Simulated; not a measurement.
# Si2W (I4/mmm): a Bloch–Grüneisen fit of the computed resistivity

Can the computed ρ(T) of Si2W (I4/mmm) be held by the Bloch–Grüneisen form, and does the fit predict a row it has not seen?

The resistivities were computed with an electronic-structure code (DFT PBE, scalar-relativistic, plane waves, PAW; PAW set soft_1) from the linearised Boltzmann equation with harmonic phonons, on q 6×6×6, k 18×18×18, scattering 24×24×24; the fit below is done by hand on them.

**1. Computed resistivities**

The structure is tetragonal, space group I4/mmm (No. 139). Conventional cell: a = 3.229 Å, b = 3.229 Å, c = 7.869 Å, α = 90.00°, β = 90.00°, γ = 90.00°. Around Si on site e lie 5 Si at 2.60 to 2.64 Å and 5 W at 2.63 Å. W on site a is surrounded by 10 Si at 2.63 Å.

This is the relaxed cell of the run, from steps not shown here.

The mean resistivity of the three axes from 50 to 800 K, with one row held back; the colder rows stay outside the fit and test it at the end:

```csv
T (K),ρ (μΩ cm)
50,0.3136
80,1.154
100,1.946
150,4.425
200,7.166
273,11.15
300,?
400,17.88
500,23.13
600,28.45
800,39.58
```

No spin–orbit coupling, which matters for W.

**2. Model and fit**

Bloch and Grüneisen's form is ρ(T) = A (T/Θ)⁵ J₅(Θ/T), with J₅(z) the integral of x⁵/((eˣ − 1)(1 − e⁻ˣ)) from 0 to z. It goes as T⁵ far below Θ and as A T/(4Θ) far above. For a trial Θ the best A is the geometric mean of ρ/[(T/Θ)⁵ J₅] over the rows, and the scatter of that ratio measures the fit:

```csv
Θ (K),A (μΩ cm),scatter (%)
226,31.32,36.4
300,47.05,20.7
338,56.84,13.3
376,68.02,9.4
414,80.76,13.0
470,102.7,24.1
564,149.8,44.3
```

The scatter is least at Θ = 376 K, with A = 68.02 μΩ cm (9.4 % r.m.s.).

```csv
T (K),computed,fit
50,0.3136,0.2707
80,1.154,1.301
100,1.946,2.258
150,4.425,4.880
200,7.166,7.481
273,11.15,11.13
400,17.88,17.23
500,23.13,21.92
600,28.45,26.55
800,39.58,35.74
```

**3. The row held back**

At T = 300 K, Θ/T = 1.253, J₅ = 0.5661 and (T/Θ)⁵ = 0.3233, so the fit gives 12.45 μΩ cm. The computed value is 12.6 μΩ cm: the fit is off by -1.18 %. Outside its range, at 20 K, it gives 0.00360 against 0.00769 μΩ cm computed, 0.47 times that; at that temperature the run's own test moves by 46 % between meshes in the component that moves most. Among the rows used, the largest miss is +16.1 %, at 100 K.

**4. Reading Θ and A**

Θ = 376 K is 1.33 times ħω_log/k_B (282 K) and 0.58 of the highest phonon frequency (651 K). The high-temperature slope of the fit, A/(4Θ), is 0.0452 μΩ cm/K. The same slope from the run's transport coupling and plasma energy, 2π k_B λ_tr/(ħ ε₀ ω_p²) with λ_tr = 0.0908, 0.0908, 0.0783 (xx, yy, zz) and ħω_p = 2.60, 2.60, 2.97 (xx, yy, zz) eV, is 0.0478 μΩ cm/K in the mean of the axes, +5.8 % from it. For comparison, the computed rows rise by 0.0557 μΩ cm/K between the two hottest.

**5. Results**

```
Θ                                            : 376 K
A                                            : 68.02 μΩ cm
scatter of the fit                           : 9.4 %
held-back row at 300 K, fit against computed : 12.45 against 12.6 μΩ cm
```

In words: Two numbers, Θ = 376 K and A = 68.0 μΩ cm, hold the computed ρ(T) from 50 to 800 K within 9.44 % r.m.s. and predict the held-back row within 1.18 %. At 20 K, outside the rows fitted, it gives 0.47 times the computed value. The misses are not random: the largest is +16.1 %, at 100 K. So large a scatter means that the form does not describe this metal. By the run's own test the resistivity at 300 K moves by 9 % between its two finest scattering meshes, in the component that moves most. The mean hides an anisotropy: at 300 K the components are 14.2, 14.2, 9.4 (xx, yy, zz) μΩ cm. Spin–orbit coupling is left out. The fit describes the calculation: impurities, thermal expansion, changes of phase and anharmonicity are in neither.

Measured cost: 6 min on 1 × NVIDIA GB200 (shared by up to 2 runs) with 16 threads of Arm Neoverse V2, shared host (DFPT phonons and electron-phonon coupling, PBE, Si2W, 3 atoms, k-mesh 18×18×18, cutoff 420 eV, q-mesh 6×6×6, dense mesh 24×24×24).

[Logs are printed without paths, hosts, clocks, repeated set-up lines and the standing remarks that a program may print on its own settings, such as how far it seeks lower states.]

[Hosts, paths, dates, database ids (printed as entryN), source tags and the programs' standing remarks are cut or masked in the printed files.]
